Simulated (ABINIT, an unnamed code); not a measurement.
# TlCl (Pm-3m): G0W0 on several meshes in ABINIT

Wanted: mesh dependence and cost of G0W0 for TlCl (Pm-3m).

Method: PBE and many-body steps on it, plane waves, in ABINIT 10.8.3.

The database entry behind the starting cell differs from later determinations by our own check (0.1 to 0.3 % short, probably kX units), so it need not match the best structure at ambient conditions.

## (1) The starting structure

The structure is cubic, space group Pm-3m (No. 221). Conventional cell: a = 3.834 Å, b = 3.834 Å, c = 3.834 Å, α = 90.00°, β = 90.00°, γ = 90.00°. Tl has 8 Cl at 3.32 Å nearest. Nearest to Cl lie 8 Tl at 3.32 Å. Farther neighbours and most contacts between anions are not listed.

The cell and positions come from the Crystallography Open Database and are kept as given unless a step says otherwise. Spin-orbit coupling is left out unless a step names it.

## (2) Empty states on the mesh, 4×4×4 mesh, 190 bands

This step: ABINIT 10.8.3; DFT, PBE, plane waves, norm-conserving pseudopotentials.

The sums over transitions need many empty states on a uniform mesh; this step solves for them.

The input, run.abi:

```
acell 3*1.0 Angstrom
rprim 
  3.834000000000 0.000000000000 0.000000000000
  0.000000000000 3.834000000000 0.000000000000
  0.000000000000 0.000000000000 3.834000000000
ntypat 2
znucl 81 17
natom 2
typat 1 2
xred 
  0.000000000000 0.000000000000 0.000000000000
  0.500000000000 0.500000000000 0.500000000000
pp_dirpath "pseudos"
pseudos "Tl.upf, Cl.upf"
ecut 34
ngkpt 4 4 4
nshiftk 1
shiftk 0 0 0
kptopt 1
chksymbreak 0
irdden 1
istwfk *1
nband 190
prtvol 0
optdriver 6
gwr_task "HDIAGO"
paral_kgb 0
occopt 1
indata_prefix "in"
outdata_prefix "out"
tmpdata_prefix "tmp"
```

The run is started by

```bash
$ OMP_NUM_THREADS=1 mpirun -n 4 abinit run.abi > log
```

Numbers of over 12 decimals in the logs are rounded to 6 here.

What it wrote:

```text
.Version 10.8.3 of ABINIT. v10.8.2 released Aug 2026.

 Symmetries : space group Pm -3 m (#221); Bravais cP (primitive cubic)
[... echo of the input left out ...]
== DATASET  1 ==================================================================
-   mpi_nproc: 4, omp_nthreads: 1 (-1 if OMP is not activated)

--- !DatasetInfo
iteration_state: {dtset: 1, }
dimensions: {natom: 2, nkpt: 10, mband: 190, nsppol: 1, nspinor: 1, nspden: 1, mpw: 3695, }
cutoff_energies: {ecut:  34.0, pawecutdg:  -1.0, }
[...]
Direct band gap semiconductor
 Fundamental gap:     2.082 (eV)
   VBM:     4.127 (eV) at k: [ 5.0000E-01,  0.0000E+00,  0.0000E+00]
   CBM:     6.209 (eV) at k: [ 5.0000E-01,  0.0000E+00,  0.0000E+00]
 Direct gap:         2.082 (eV) at k: [ 5.0000E-01,  0.0000E+00,  0.0000E+00]

== END DATASET(S) ==============================================================
================================================================================

 -outvars: echo values of variables after computation  --------
           etotal      0.0000000000E+00
            nband         190
             nkpt          10
          spgroup         221
 [... the other variables as echoed above ...]

 Calculation completed.
```

Run time: 1.7 min. Hardware: 4 MPI ranks of Arm Neoverse V1, shared host; peak memory 3 GiB.

This step gave:

```yaml
gap: 2.082 eV
k_of_the_valence_top: 0.5, 0, 0
k_of_the_conduction_bottom: 0.5, 0, 0
least_direct_gap: 2.082 eV
k_points_computed: 10
lowest_point_of_the_top_converged_band_above_the_valence_top: 111.2298 eV
```

On this mesh the gap is 2.082 eV.

The density comes from a self-consistent run that is not shown.

## (3) Screening, 4×4×4 mesh, 82 bands, screening to 141.5 eV

The RPA dielectric matrix is built and inverted for each q.

This step: RPA screening on PBE, plane waves, norm-conserving pseudopotentials.

run.abi, as its differences from that of step 2:

```diff
@@ -20,10 +20,11 @@
 chksymbreak 0
-irdden 1
 istwfk *1
-nband 190
-prtvol 0
-optdriver 6
-gwr_task "HDIAGO"
-paral_kgb 0
 occopt 1
+irdwfk 1
+optdriver 3
+nband 82
+ecuteps 5.2
+inclvkb 2
+awtr 1
+symchi 1
 indata_prefix "in"
```

What it wrote:

```text
.Version 10.8.3 of ABINIT. v10.8.2 released Aug 2026.

 Symmetries : space group Pm -3 m (#221); Bravais cP (primitive cubic)
[... echo of the input left out ...]
== DATASET  1 ==================================================================
-   mpi_nproc: 4, omp_nthreads: 1 (-1 if OMP is not activated)

--- !DatasetInfo
iteration_state: {dtset: 1, }
dimensions: {natom: 2, nkpt: 10, mband: 82, nsppol: 1, nspinor: 1, nspden: 1, mpw: 3695, }
cutoff_energies: {ecut:  34.0, pawecutdg:  -1.0, }
electrons: {nelect:   2.80000000E+01, charge:   0.00000000E+00, occopt:   1.00000000E+00, tsmear:   1.00000000E-02, }

 SCREENING: Calculation of the susceptibility and dielectric matrices

 Based on a program developped by R.W. Godby, V. Olevano, G. Onida, and L. Reining.
 Incorporated in ABINIT by V. Olevano, G.-M. Rignanese, and M. Torrent.
.Using double precision arithmetic ; gwpc =  8

[... cell and pseudopotentials left out ...]
--------------------------------------------------------------------------------

 ==== K-mesh for the wavefunctions ====
 Number of points in the irreducible wedge :    10
[... list of points left out ...]
 Together with 48 symmetry operations and time-reversal symmetry
 yields    64 points in the full Brillouin Zone.

 ==== Q-mesh for the screening function ====
 Number of points in the irreducible wedge :    10
[... list of points left out ...]
 Together with 48 symmetry operations and time-reversal symmetry
 yields    64 points in the full Brillouin Zone.

 setmesh: FFT mesh size selected  =    27x   27x   27
          total number of points  =        19683

 vcoul_init : cutoff-mode = AUXILIARY_FUNCTION
 q-points for optical limit:   1
     1)      0.000010    0.000020    0.000030

- screening: taking advantage of time-reversal symmetry
- Maximum band index for partially occupied states nbvw = 14
- Remaining bands to be divided among processors   nbcw = 68
- Number of bands treated by each node ~17

 Number of electrons calculated from density =   28.0000; Expected =   28.0000
 average of density, n =  0.073622
 r_s =    1.4801
 omega_plasma =   26.1733 [eV]

 calculating chi0 at frequencies [eV] :
  1    0.000000E+00    0.000000E+00
  2    0.000000E+00    2.617328E+01

--------------------------------------------------------------------------------
  q-point number  1        q = ( 0.000000, 0.000000, 0.000000) [r.l.u.]
--------------------------------------------------------------------------------
[... chi0 elements left out ...]
 For q-point:  0.000010 0.000020 0.000030
  dielectric constant =   5.5092
  dielectric constant without local fields =   6.4495

  Average fulfillment of the sum rule on Im[epsilon] for q-point    1 :     61.50  [%]
[... wings left out ...]
  q-point number  2        q = ( 0.250000, 0.000000, 0.000000) [r.l.u.]
--------------------------------------------------------------------------------
[... chi0 elements left out ...]
  Average fulfillment of the sum rule on Im[epsilon] for q-point    2 :     78.46  [%]

 [... 8 further q-points ...]
```

Run time: 30 s. Hardware: 4 MPI ranks; peak memory 0.8 GiB.

This step gave:

```yaml
eps_infinity_with_local_fields_on_this_mesh_along_the_program_s_q_direction: 5.509
the_same_without_local_fields: 6.449
plasma_frequency: 26.17 eV
plane_waves_in_the_screening_matrix: 203
```

Local fields lower ε∞ by 15 %. On a Γ-centred mesh this coarse the value itself is usually too large, while a short band sum pulls it down.

## (4) 4×4×4

The self-energy is evaluated for the states that the input lists, and the levels follow from it, in one-shot runs by the linearised quasiparticle equation.

This step: G0W0 on PBE, plane waves, norm-conserving pseudopotentials.

run.abi, as its differences from that of step 3:

```diff
@@ -23,8 +23,17 @@
 irdwfk 1
-optdriver 3
+optdriver 4
 nband 82
+gwcalctyp 0
+ecutsigx 34
+symsigma 1
+nkptgw 2
+kptgw 
+  0.5000000000 0.0000000000 0.0000000000
+  0.0000000000 0.0000000000 0.0000000000
+bdgw 
+  12 17
+  12 16
 ecuteps 5.2
-inclvkb 2
-awtr 1
-symchi 1
+irdscr 1
+ppmodel 1
 indata_prefix "in"
```

What it wrote:

```text
.Version 10.8.3 of ABINIT. v10.8.2 released Aug 2026.

 Symmetries : space group Pm -3 m (#221); Bravais cP (primitive cubic)
[... echo of the input left out ...]
== DATASET  1 ==================================================================
-   mpi_nproc: 4, omp_nthreads: 1 (-1 if OMP is not activated)

--- !DatasetInfo
iteration_state: {dtset: 1, }
dimensions: {natom: 2, nkpt: 10, mband: 82, nsppol: 1, nspinor: 1, nspden: 1, mpw: 3695, }
cutoff_energies: {ecut:  34.0, pawecutdg:  -1.0, }
electrons: {nelect:   2.80000000E+01, charge:   0.00000000E+00, occopt:   1.00000000E+00, tsmear:   1.00000000E-02, }

 SIGMA: Calculation of the GW corrections

 Based on a program developped by R.W. Godby, V. Olevano, G. Onida, and L. Reining.
 Incorporated in ABINIT by V. Olevano, G.-M. Rignanese, and M. Torrent.
.Using double precision arithmetic ; gwpc =  8

[... cell and pseudopotentials left out ...]
--------------------------------------------------------------------------------

 ==== K-mesh for the wavefunctions ====
 Number of points in the irreducible wedge :    10
[... list of points left out ...]
 Together with 48 symmetry operations and time-reversal symmetry
 yields    64 points in the full Brillouin Zone.

 ==== Q-mesh for screening function ====
 Number of points in the irreducible wedge :    10
[... list of points left out ...]
 Together with 48 symmetry operations and time-reversal symmetry
 yields    64 points in the full Brillouin Zone.

 vcoul_init : cutoff-mode = AUXILIARY_FUNCTION
 q-points for optical limit:   1
     1)      0.000010    0.000020    0.000030
 setmesh: FFT mesh size selected  =    40x   40x   40
          total number of points  =        64000

 Number of electrons calculated from density =   28.0000; Expected =   28.0000
 average of density, n =  0.073622
 r_s =    1.4801
 omega_plasma =   26.1733 [eV]

 === KS Band Gaps ===
  >>>> For spin  1
   Minimum direct gap =   2.0816 [eV], located at k-point      :   0.5000  0.0000  0.0000
   Fundamental gap    =   2.0816 [eV], Top of valence bands at :   0.5000  0.0000  0.0000
                                       Bottom of conduction at :   0.5000  0.0000  0.0000
 SIGMA fundamental parameters:
 PLASMON POLE MODEL  1
 number of plane-waves for SigmaX                 3695
 number of plane-waves for SigmaC and W            203
 number of plane-waves for wavefunctions          3695
 number of bands                                    82
 number of independent spin polarizations            1
 number of spinorial components                      1
 number of k-points in IBZ                          10
 number of q-points in IBZ                          10
 number of symmetry operations                      48
 number of k-points in BZ                           64
 number of q-points in BZ                           64
 number of frequencies for dSigma/dE                 9
 frequency step for dSigma/dE [eV]                0.25
 number of omega for Sigma on real axis              0
 max omega for Sigma on real axis  [eV]           0.00
 zcut for avoiding poles [eV]                     0.10

 EPSILON^-1 parameters (SCR file):
 dimension of the eps^-1 matrix on file            203
 dimension of the eps^-1 matrix used               203
 number of plane-waves for wavefunctions          3695
 number of bands                                    82
 number of q-points in IBZ                          10
 number of frequencies                               2
 number of real frequencies                          1
 number of imag frequencies                          1

 matrix elements of self-energy operator (all in [eV])

 Perturbative Calculation

--- !SelfEnergy_ee
iteration_state: {dtset: 1, }
kpoint     : [   0.500,    0.000,    0.000, ]
spin       : 1
KS_gap     :    2.082
QP_gap     :    3.224
Delta_QP_KS:    1.142
data: !SigmaeeData |
     Band     E0 <VxcDFT>   SigX SigC(E0)      Z dSigC/dE  Sig(E)    E-E0       E
       12   3.031 -14.475 -18.756   3.091   0.779  -0.283 -15.402  -0.927   2.104
       13   3.031 -14.475 -18.756   3.091   0.779  -0.283 -15.402  -0.927   2.104
       14   4.127 -14.751 -17.532   1.825   0.798  -0.253 -15.514  -0.763   3.365
       15   6.209  -9.276  -5.793  -3.028   0.834  -0.200  -8.897   0.379   6.588
       16  10.684 -10.266  -5.606  -3.672   0.827  -0.210  -9.449   0.817  11.500
       17  10.684 -10.266  -5.606  -3.672   0.827  -0.210  -9.449   0.817  11.500

--- !SelfEnergy_ee
iteration_state: {dtset: 1, }
kpoint     : [   0.000,    0.000,    0.000, ]
spin       : 1
KS_gap     :    9.325
QP_gap     :   10.729
Delta_QP_KS:    1.403
data: !SigmaeeData |
     Band     E0 <VxcDFT>   SigX SigC(E0)      Z dSigC/dE  Sig(E)    E-E0       E
       12   2.600 -13.758 -18.142   3.126   0.779  -0.284 -14.737  -0.980   1.621
       13   2.600 -13.758 -18.142   3.126   0.779  -0.284 -14.737  -0.980   1.621
       14   2.600 -13.758 -18.142   3.126   0.779  -0.284 -14.737  -0.980   1.621
       15  11.926  -8.940  -4.482  -3.947   0.828  -0.207  -8.517   0.423  12.349
       16  11.926  -8.940  -4.482  -3.947   0.828  -0.207  -8.517   0.423  12.349

== END DATASET(S) ==============================================================
================================================================================

 -outvars: echo values of variables after computation  --------
           etotal      0.0000000000E+00
            nband          82
             nkpt          10
          spgroup         221
 [... the other variables as echoed above ...]

 Calculation completed.
```

Wall time 10 s (4 MPI ranks); peak memory 0.76 GiB.

Numbers from this step:

* G0W0 gap on the points computed: 3.223 eV
* starting gap on the mesh: 2.082 eV
* k of the valence top: 0.5, 0, 0
* k of the conduction bottom: 0.5, 0, 0
* Z at the valence top: 0.798
* Z at the conduction bottom: 0.834
* least direct G0W0 gap on the computed points: 3.223 eV

The gap on the mesh goes from 2.08 eV to 3.22 eV, a correction of +1.14 eV.

## (5) Empty states on the mesh, 2×2×2 mesh, 90 bands

This step: DFT, PBE, plane waves, norm-conserving pseudopotentials.

run.abi, as its differences from that of step 4:

```diff
@@ -15,3 +15,3 @@
 ecut 34
-ngkpt 4 4 4
+ngkpt 2 2 2
 nshiftk 1
@@ -20,20 +20,10 @@
 chksymbreak 0
+iscf -2
+irdden 1
 istwfk *1
-occopt 1
-irdwfk 1
-optdriver 4
-nband 82
-gwcalctyp 0
-ecutsigx 34
-symsigma 1
-nkptgw 2
-kptgw 
-  0.5000000000 0.0000000000 0.0000000000
-  0.0000000000 0.0000000000 0.0000000000
-bdgw 
-  12 17
-  12 16
-ecuteps 5.2
-irdscr 1
-ppmodel 1
+nband 90
+nbdbuf 8
+tolwfr 1e-09
+nstep 60
+prtvol 0
 indata_prefix "in"
```

What it wrote:

```text
.Version 10.8.3 of ABINIT. v10.8.2 released Aug 2026.

 Symmetries : space group Pm -3 m (#221); Bravais cP (primitive cubic)
[... echo of the input left out ...]
== DATASET  1 ==================================================================
-   mpi_nproc: 4, omp_nthreads: 1 (-1 if OMP is not activated)

--- !DatasetInfo
iteration_state: {dtset: 1, }
dimensions: {natom: 2, nkpt: 4, mband: 90, nsppol: 1, nspinor: 1, nspden: 1, mpw: 3695, }
cutoff_energies: {ecut:  34.0, pawecutdg:  -1.0, }
[...]
2.07230    2.17473    2.17473    2.17473    2.18606    2.18606    2.18606    2.18952
   2.18952    2.18952    2.25297    2.25297    2.30168    2.30168    2.31705    2.31705
   2.31705    2.56797
 prteigrs : prtvol=0 or 1, do not print more k-points.

== END DATASET(S) ==============================================================
================================================================================

 -outvars: echo values of variables after computation  --------
            nband          90
             nkpt           4
          spgroup         221
 [... the other variables as echoed above ...]

 Calculation completed.
```

Wall time 10 s (4 MPI ranks); peak memory 0.28 GiB.

This step gave:

```
gap                                                           : 2.082 eV
k of the valence top                                          : 0.5, 0, 0
k of the conduction bottom                                    : 0.5, 0, 0
least direct gap                                              : 2.082 eV
k points computed                                             : 4
lowest point of the top converged band, above the valence top : 55.4527 eV
```

On this mesh the gap is 2.082 eV.

(Part 1 of 2 ends here.)

[Paths, hosts, dates, memory and timing lines, banners, echoed tables and standing remarks are left out of the program output.]

[Logs are printed without paths, hosts, clocks, repeated set-up lines and the standing remarks that a program may print on its own settings, such as how far it seeks lower states.]

[Runs of the session that timed out or met a known fault of the program may be left out.]

[Hosts, paths, dates, database ids (printed as entryN), source tags and the programs' standing remarks are cut or masked in the printed files.]

[G0W0 gaps are taken among the corrected bands and points alone; a level outside them can change the order at an edge.]

[Where the unnamed code stands beside ABINIT at settings called matched, ABINIT's density can come from a denser mesh and the files from another edition; pairs whose starting gaps differed by over 0.03 eV were left out, so agreement reads better than it is.]
